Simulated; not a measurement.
## Moving the knobs of a GW run on MgSiP2 (I-42d)

A base run on MgSiP2 (I-42d), then changed inputs.

Method: G0W0 on LDA, plane waves, PAW; PAW set soft_1.

## Step 1: The starting structure

It takes space group I-42d (No. 122, tetragonal). The conventional cell has a = 5.721 Å, b = 5.721 Å, c = 10.095 Å, α = 90.00°, β = 90.00°, γ = 90.00°. Nearest to Mg lie 4 P at 2.54 Å. Si has 4 P at 2.25 Å nearest. Nearest to P lie 2 Si at 2.25 Å and 2 Mg at 2.54 Å. Farther neighbours are not listed.

Structure file:

```cif
data_structure
_symmetry_space_group_name_H-M 'I-42d'
_symmetry_Int_Tables_number 122
_cell_length_a 5.7210
_cell_length_b 5.7210
_cell_length_c 10.0950
_cell_angle_alpha 90.000
_cell_angle_beta 90.000
_cell_angle_gamma 90.000
_cell_volume 330.41
loop_
_atom_site_label
_atom_site_type_symbol
_atom_site_symmetry_multiplicity
_atom_site_Wyckoff_symbol
_atom_site_fract_x
_atom_site_fract_y
_atom_site_fract_z
_atom_site_occupancy
Mg1 Mg 4 b 0.50000 0.50000 0.00000 1
Si1 Si 4 a 0.00000 0.00000 0.00000 1
P1 P 8 d 0.20788 0.25000 0.12500 1
```

Geometry: measured cell, ions relaxed with LDA. The runs that relaxed it are not among those shown.

## Step 2: The base run: 4×4×4 mesh, 456 empty bands, screening to 114 eV, PAW set soft_1 files

G0W0 replaces the xc potential by the self-energy, built once from these orbitals. Only a window of levels is corrected, while the sums run over the empty bands that the input names. This step takes PAW set soft_1 files.

input.yaml

```yaml
crystal:
  lattice:
    - [-2.8605, 2.8605, 5.0475]
    - [2.8605, -2.8605, 5.0475]
    - [2.8605, 2.8605, -5.0475]
  atoms:
    - { symbol: Mg, position: [0.5, 0.5, 0.0] }
    - { symbol: Mg, position: [0.25, 0.75, 0.5] }
    - { symbol: Si, position: [0.0, 0.0, 0.0] }
    - { symbol: Si, position: [0.75, 0.25, 0.5] }
    - { symbol: P, position: [0.375, 0.3328759086, 0.4578759086] }
    - { symbol: P, position: [0.6671240914, 0.125, 1.0421240914] }
    - { symbol: P, position: [0.875, 0.9171240914, 0.5421240914] }
    - { symbol: P, position: [0.0828759086, 0.625, -0.0421240914] }
kpoints:
  mp_grid: { grid: [4, 4, 4] }
hamiltonian:
  xc: lda
  pseudopotentials: { kind: paw, paw: { folder: soft_1 }, xc_functional: pbe }
scf:
  occupations: { method: fixed }
gw:
  n_empty_bands: 456
  ecut_chi: 114
  qp_bands: [v2, c2]
  qp_kpoints: band_edges
  screening: { model: contour_deformation }
```

The run is started by

```console
> dft run input.yaml --threads 24 --pin off --max-ram 110592MiB --backend cuda --events-out ev --progress --plain --runs-dir out --devices 1 --max-vram 157GiB
```

Numbers of over 12 decimals in the logs are rounded to 6 here.

What it wrote:

```text
GPUs: using 1 of 1 available (devices: 1).
Engine: dft, aarch64-unknown-linux-gnu
Pseudopotentials: kind: paw
Pseudopotential: Mg, paw, valence charge 10, recommended cutoff 420 eV (normal), soft_1/Mg.paw
Pseudopotential: Si, paw, valence charge 4, recommended cutoff 420 eV (normal), soft_1/Si.paw
Pseudopotential: P, paw, valence charge 5, recommended cutoff 420 eV (normal), soft_1/P.paw
Functional definition: SPW92
  exchange = slater_x
  correlation = pw_c
[...]
Crystal: 8 atoms, lattice volume = 165.204 Å³
Basis set: ecut = 420 eV, 3249 PW (Γ)
Bands: 32, of which v1, the nominal top of the filled ones, is band 24 counted from 1 (23 counted from 0)
Symmetry: 8 space group operations
Space group: I-42d (ITA 122), of the structure as read, at distance tolerance 5.5e-5 Å
k-points: 13 of 64 (time reversal used)
Non-local potential: Mg, projectors of the file, l = 0: 3, l = 1: 2, l = 2: 1
Non-local potential: Si, projectors of the file, l = 0: 2, l = 1: 2, l = 2: 1
Non-local potential: P, projectors of the file, l = 0: 2, l = 1: 2, l = 2: 1
PAW form: soft (Blöchl's): semilocal exchange-correlation on the pseudo side does not see the compensation charge
PAW frozen core: Mg, regenerated for the run's functional, and the local potential with it (the file was generated under x = pbe(κ = 0.804, μ = 0.219515), c = pbe(β = 0.066725))
PAW frozen core: Si, regenerated for the run's functional, and the local potential with it (the file was generated under x = pbe(κ = 0.804, μ = 0.219515), c = pbe(β = 0.066725))
PAW frozen core: P, regenerated for the run's functional, and the local potential with it (the file was generated under x = pbe(κ = 0.804, μ = 0.219515), c = pbe(β = 0.066725))
PAW one-centre angular grid: Mg, 110 points (default); XC on 64 Gauss nodes
PAW one-centre angular grid: Si, 110 points (default); XC on 64 Gauss nodes
PAW one-centre angular grid: P, 110 points (default); XC on 64 Gauss nodes
Initial density: superposition of atomic densities (chi_scale 0.1, normalization cell, long waves kept (reshape's long-wave potential 0.02 eV rms))
Initial wavefunctions: pseudopotential atomic-orbital guess
[...]
Functional: x = slater, c = lda
SCF iter   1: F=—  HF=-7928.883053 eV  |F-HF|=—  |Δ(HF+E_count)|=         —  Δρ=4.28e-2  dr2=3.57e0  ethr=3.10e-3  ⟨swp⟩=5.7  Hψ=1807  notcnv=0  defer=68
preconditioner: auto → Resta (q_TF=auto, 2.220 Å⁻¹)  ε∞=4.5  [insulator: Δε(μ)=1.670 eV  Ē_g=8.679 eV  n_scr=34 (ndim 8)  ℏωp=16.3 eV  f_vac=0.000  ε∞_Penn≈4.5]
SCF iter   2: F=—  HF=-7928.008358 eV  |F-HF|=—  |Δ(HF+E_count)|=   8.75e-1  Δρ=2.26e-2  dr2=8.70e-1  ethr=3.10e-3  ⟨swp⟩=2.4  Hψ=748  notcnv=0  defer=48
[...]
E_vxc        = -411.728712  (∫ρ·V_xc dr)
  E_paw        = -3646.544087  (= ΣΔE_a)
  E_vpaw       = -125.258492  (= ΣTr[D̂ρ^β])
  E_aug_tail   = -0.000197  (compensation charges beyond the density's cutoff)
  E_ewald      = -2234.953094
  E_core_change = 0.939027  (= ΣΔE_core)
  E_smearing   = -0.000000  (= −TS)
  E_closure    = -0.000000  (closes the sum)
  Σ components = -7927.767105   (vs F -7927.767105, Δ=0.00e0)
--- Band table (eV; the first three rows and the last of 13) ---
  k-point 0: bands = [... 20 lower, 3.4560, 4.9023, 4.9023, 5.2256, 6.3788, 7.4325, 7.9918, 8.9971, ... 4 higher]
  k-point 1: bands = [... 20 lower, 3.6923, 4.2088, 4.3445, 4.7224, 7.1770, 8.2657, 8.9197, 9.0631, ... 4 higher]
  k-point 2: bands = [... 20 lower, 4.3115, 4.3115, 4.8290, 4.8290, 7.4395, 7.4395, 8.4639, 8.4639, ... 4 higher]
  k-point 12: bands = [... 20 lower, 3.3165, 3.3165, 4.6180, 4.6180, 7.0495, 7.0495, 7.0931, 7.0931, ... 4 higher]
--- G₀W₀: contour deformation, 7 samples at zero and on the imaginary axis and 1 off it, 64 q-points, 456 empty bands' worth ---
  eigenvalues of the whole cell's RPA ε∞ on this k-mesh (on a slab, of 1 + 4πα/V) = 8.4895, 8.4895, 8.7030; static W/v taken at q = 0 is 0.116856
  bands read: the sum over 480 bands ends inside a degenerate multiplet in 1 slot, whose members it reads at an even weight; the widest, k=8: bands 480 to 481 (counted from 1) at 1/2 each
  gw.qp_kpoints: band_edges: 9 of 13 stored k-points solved, in 1 pass; an edge of the gap read off the rows below is read off those points alone
    valence top: of the k-points left out ik 5 came nearest to being solved in a further pass, in band 24 (counted from 1, as in the quasiparticle table): it holds the edge there only if its correction is more favourable than any solved in that band by at least 0.565 eV; those differ by 0.076 eV
    conduction bottom: of the k-points left out ik 8 came nearest to being solved in a further pass, in band 25 (counted from 1, as in the quasiparticle table): it holds the edge there only if its correction is more favourable than any solved in that band by at least 0.884 eV; those differ by 0.150 eV
    ik  band        ε_KS         Σx   Σc(E_QP)       V_xc       Z   E_QP_lin       E_QP  E_QP is
     0    23      4.9023   -15.6362     1.3495   -13.8529  0.7504     4.4659     4.4684  root
     0    24      5.2256   -15.4421     1.2453   -13.7792  0.7508     4.8059     4.8081  root
     0    25      6.3788    -5.5055    -3.5909    -9.3671  0.7829     6.6502     6.6494  root
     0    26      7.4325    -6.1322    -3.8872   -10.4164  0.7783     7.8315     7.8295  root
     1    23      4.3445   -14.8811     1.4885   -12.9593  0.7436     3.9081     3.9112  root
     1    24      4.7224   -15.4003     1.4542   -13.4949  0.7467     4.2682     4.2712  root
     1    25      7.1770    -5.8632    -3.8158   -10.0036  0.7776     7.5029     7.5016  root
     1    26      8.2657    -8.3551    -4.2522   -13.0940  0.7559     8.7562     8.7524  root
[...]
12    23      4.6180   -15.1318     1.6576   -12.9803  0.7407     4.1201     4.1242  root
    12    24      4.6180   -15.1318     1.6576   -12.9803  0.7407     4.1201     4.1242  root
    12    25      7.0495    -6.0666    -3.7119   -10.0697  0.7795     7.3418     7.3408  root
    12    26      7.0495    -6.0666    -3.7119   -10.0697  0.7795     7.3418     7.3408  root
[key lines of the parts left out:]
SCF converged after 8 iterations
Free energy (F): -7927.767105 eV
Fermi energy:    5.225601 eV
```

It took 7.6 s on 1 × NVIDIA GB200 with 24 threads of Arm Neoverse V2, shared host; peak memory 2.2 GiB.

Numbers from this step:

```
bands summed                                 : 480
RPA ε∞ on this mesh (eigenvalues)            : 8.489, 8.489, 8.703
plane waves in the screening matrix          : 437
q-points in the mesh                         : 64
G0W0 gap on the mesh                         : 1.841 eV
k of the valence top                         : 0, 0, 0
k of the conduction bottom                   : 0, 0, 0
starting gap on the mesh                     : 1.153 eV
Z at the valence top                         : 0.7508
Z at the conduction bottom                   : 0.7829
least direct G0W0 gap on the computed points : 1.841 eV
```

The gap on the mesh goes from 1.15 eV to 1.84 eV, a correction of +0.69 eV. Between the two edge states, bare exchange in place of the xc potential would open the gap by 5.52 eV, and correlation takes back 4.84 eV.

## Step 3: Variant: all filled levels at the zone centre

input.yaml, as its differences from that of step 2:

```diff
@@ -22,6 +22,6 @@
 gw:
-  n_empty_bands: 456
-  ecut_chi: 114
-  qp_bands: [v2, c2]
-  qp_kpoints: band_edges
+  n_empty_bands: 375
+  ecut_chi: 100
+  qp_bands: [lowest, c2]
+  qp_kpoints: [[0, 0, 0]]
   screening: { model: contour_deformation }
```

What it wrote:

```text
GPUs: using 1 of 1 available (devices: 1).
[...]
device memory: the entry about to start is reckoned to put 1.5 GiB on a device that reports 182.5 GiB free (of which the cap on the GPU budget leaves the run 157.0 GiB)
GPU FFT provider: cuFFT
GPU libraries: cuBLAS 13.8.1, cuFFT 12.4.0, cuSOLVER 12.3.2
GPU matrix products: emulated (plane waves: as basis.precision tells), large ones in fixed point in workspaces of 1.00 GiB
Crystal: 8 atoms, lattice volume = 165.204 Å³
Basis set: ecut = 420 eV, 3249 PW (Γ)
Bands: 32, of which v1, the nominal top of the filled ones, is band 24 counted from 1 (23 counted from 0)
[... 1 set-up line as in the run before ...]
[...]
k-points: 13 of 64 (time reversal used)
[...]
GPU buffer pool allocated for 91125 grid points (all kernels)
GPU transforms: local potential and band sums: pruned to the plane-wave sphere, on 45×45×45
[...]
SCF iter   1: F=—  HF=-7928.883053 eV  |F-HF|=—  |Δ(HF+E_count)|=         —  Δρ=4.28e-2  dr2=3.57e0  ethr=3.10e-3  ⟨swp⟩=5.7  Hψ=1807  notcnv=0  defer=68
[...]
SCF iter   8: F=-7927.767105 eV  HF=-7927.767105 eV  |F-HF|=4.37e-10  |Δ(HF+E_count)|=  7.84e-10  Δρ=1.81e-6  dr2=5.40e-9  ethr=2.08e-10  ⟨swp⟩=2.0  Hψ=780  notcnv=0
SCF 1 converged in 8 iterations: F = -7927.767105 eV  dr2 = 5.40e-9
[...]
NSCF: frozen V_eff on 13 k-points, pencils in batches of 32, up to order 128
[...]
NSCF: frozen V_eff on 13 k-points
G₀W₀ screening: q 1/13
[... further progress lines ...]
[...]
SCF converged after 8 iterations
Free energy (F): -7927.767105 eV
[...]
`?` marks the rows in doubt; gw_qp.tsv's column doubts and the gw_qp event give each row's grounds
[...]
0     1    -68.9547   -60.8959    13.6150   -37.5252  0.6894   -79.7678   -78.7104  root ?
     0     2    -68.9545   -60.8960    13.6148   -37.5256  0.6894   -79.7678   -78.7101  root ?
     0     3    -36.4140   -52.5703    10.3588   -37.0809  0.7141   -42.3758   -41.5446  root ?
     0     4    -36.4122   -52.5752    10.3584   -37.0870  0.7142   -42.3731   -41.5421  root ?
     0     5    -36.3677   -52.6153    10.3949   -37.0980  0.7140   -42.3247   -41.4901  root ?
     0     6    -36.3677   -52.6153    10.3949   -37.0980  0.7140   -42.3247   -41.4901  root ?
     0     7    -36.3667   -52.6175    10.3943   -37.1014  0.7140   -42.3229   -41.4885  root ?
     0     8    -36.3667   -52.6175    10.3943   -37.1014  0.7140   -42.3229   -41.4885  root ?
     0     9     -7.1362   -20.8330     7.1055   -13.5009  0.6113    -7.3626    -7.3628  root
     0    10     -4.2471   -21.0014     6.0278   -14.7597  0.6679    -4.4619    -4.4610  root
     0    11     -4.2471   -21.0014     6.0278   -14.7597  0.6679    -4.4619    -4.4610  root
     0    12     -4.0497   -20.9879     5.9158   -14.8517  0.6669    -4.2711    -4.2700  root
     0    13     -3.0563   -18.8074     4.7840   -13.6847  0.6768    -3.3987    -3.3950  root
     0    14      0.2870   -16.7503     3.5726   -12.8086  0.6750    -0.0769    -0.0821  root
     0    15      1.0367   -15.9027     2.8210   -12.6612  0.7102     0.6126     0.6162  root
     0    16      1.0367   -15.9027     2.8210   -12.6612  0.7102     0.6126     0.6162  root
[...]
0    23      4.9023   -15.6362     1.4028   -13.8529  0.7508     4.5199     4.5218  root
     0    24      5.2256   -15.4421     1.2988   -13.7792  0.7513     4.8599     4.8616  root
     0    25      6.3788    -5.5055    -3.5695    -9.3671  0.7830     6.6718     6.6709  root
     0    26      7.4325    -6.1322    -3.8611   -10.4164  0.7784     7.8579     7.8556  root
[key lines of the parts left out:]
Fermi energy:    5.225601 eV
```

The job ended after 8.3 s (1 × NVIDIA GB200 with 24 threads; peak memory 1.9 GiB; 24 s of CPU time).

Absolute levels on the run's own zero. QP, by row:

```
k index  band  KS (eV)  Sigma_x (eV)  Sigma_c (eV)  Vxc (eV)       Z  QP linearised (eV)  QP (eV)  source          doubts
      0     1   -68.95         -60.9         13.62    -37.53  0.6894              -79.77   -78.71    root  energies_apart
      0     2   -68.95         -60.9         13.61    -37.53  0.6894              -79.77   -78.71    root  energies_apart
      0     3   -36.41        -52.57         10.36    -37.08  0.7141              -42.38   -41.54    root  energies_apart
      0     4   -36.41        -52.58         10.36    -37.09  0.7142              -42.37   -41.54    root  energies_apart
      0     5   -36.37        -52.62         10.39     -37.1   0.714              -42.32   -41.49    root  energies_apart
      0     6   -36.37        -52.62         10.39     -37.1   0.714              -42.32   -41.49    root  energies_apart
      0     7   -36.37        -52.62         10.39     -37.1   0.714              -42.32   -41.49    root  energies_apart
      0     8   -36.37        -52.62         10.39     -37.1   0.714              -42.32   -41.49    root  energies_apart
      0     9   -7.136        -20.83         7.106     -13.5  0.6113              -7.363   -7.363    root                
      0    10   -4.247           -21         6.028    -14.76  0.6679              -4.462   -4.461    root                
      0    11   -4.247           -21         6.028    -14.76  0.6679              -4.462   -4.461    root                
      0    12    -4.05        -20.99         5.916    -14.85  0.6669              -4.271    -4.27    root                
      0    13   -3.056        -18.81         4.784    -13.68  0.6768              -3.399   -3.395    root                
      0    14    0.287        -16.75         3.573    -12.81   0.675             -0.0769  -0.0821    root                
      0    15    1.037         -15.9         2.821    -12.66  0.7102              0.6126   0.6162    root                
      0    16    1.037         -15.9         2.821    -12.66  0.7102              0.6126   0.6162    root                
      0    17    1.365        -15.68         2.838    -12.41  0.7138              0.9241   0.9307    root                
      0    18    2.013        -15.12         2.589    -12.08  0.7023               1.561    1.562    root                
      0    19    2.414        -14.91         2.705    -11.77  0.6809               1.968    1.974    root                
      0    20    3.456        -15.01         2.093    -12.44  0.7278               2.975    2.981    root                
      0    21    3.456        -15.01         2.093    -12.44  0.7278               2.975    2.981    root                
      0    22    4.902        -15.64         1.403    -13.85  0.7508                4.52    4.522    root                
      0    23    4.902        -15.64         1.403    -13.85  0.7508                4.52    4.522    root                
      0    24    5.226        -15.44         1.299    -13.78  0.7513                4.86    4.862    root                
      0    25    6.379        -5.505         -3.57    -9.367   0.783               6.672    6.671    root                
      0    26    7.433        -6.132        -3.861    -10.42  0.7784               7.858    7.856    root
```

Against the base:

```
              setting        base       variant
          empty bands         456           375
screening cutoff (eV)         114           100
         levels asked    v2 to c2  lowest to c2
         points asked  band edges   [[0, 0, 0]]
```

## Step 4: What came out

| Property | Result |
| --- | --- |
| base | 1.84 eV, 7.6 s |
| all filled levels at the zone centre | direct gap at the listed points 1.81 eV, 8.3 s |

**Reading.** All filled levels at the zone centre: only the listed points were computed; the least direct gap there is 1.81 eV, with empty bands, screening cutoff, levels asked and points asked changed against the base. All runs here use a coarse mesh and modest cutoffs; they test settings and are not final values.

[Paths, hosts, dates, memory and timing lines, banners, echoed tables and standing remarks are left out of the program output.]

[Logs are printed without paths, hosts, clocks, repeated set-up lines and the standing remarks that a program may print on its own settings, such as how far it seeks lower states.]

[Runs of the session that timed out or met a known fault of the program may be left out.]

[Cells called generated may have been cut or substituted from an entry of the Crystallography Open Database or the Materials Project.]

[Hosts, paths, dates, database ids (printed as entryN), source tags and the programs' standing remarks are cut or masked in the printed files.]
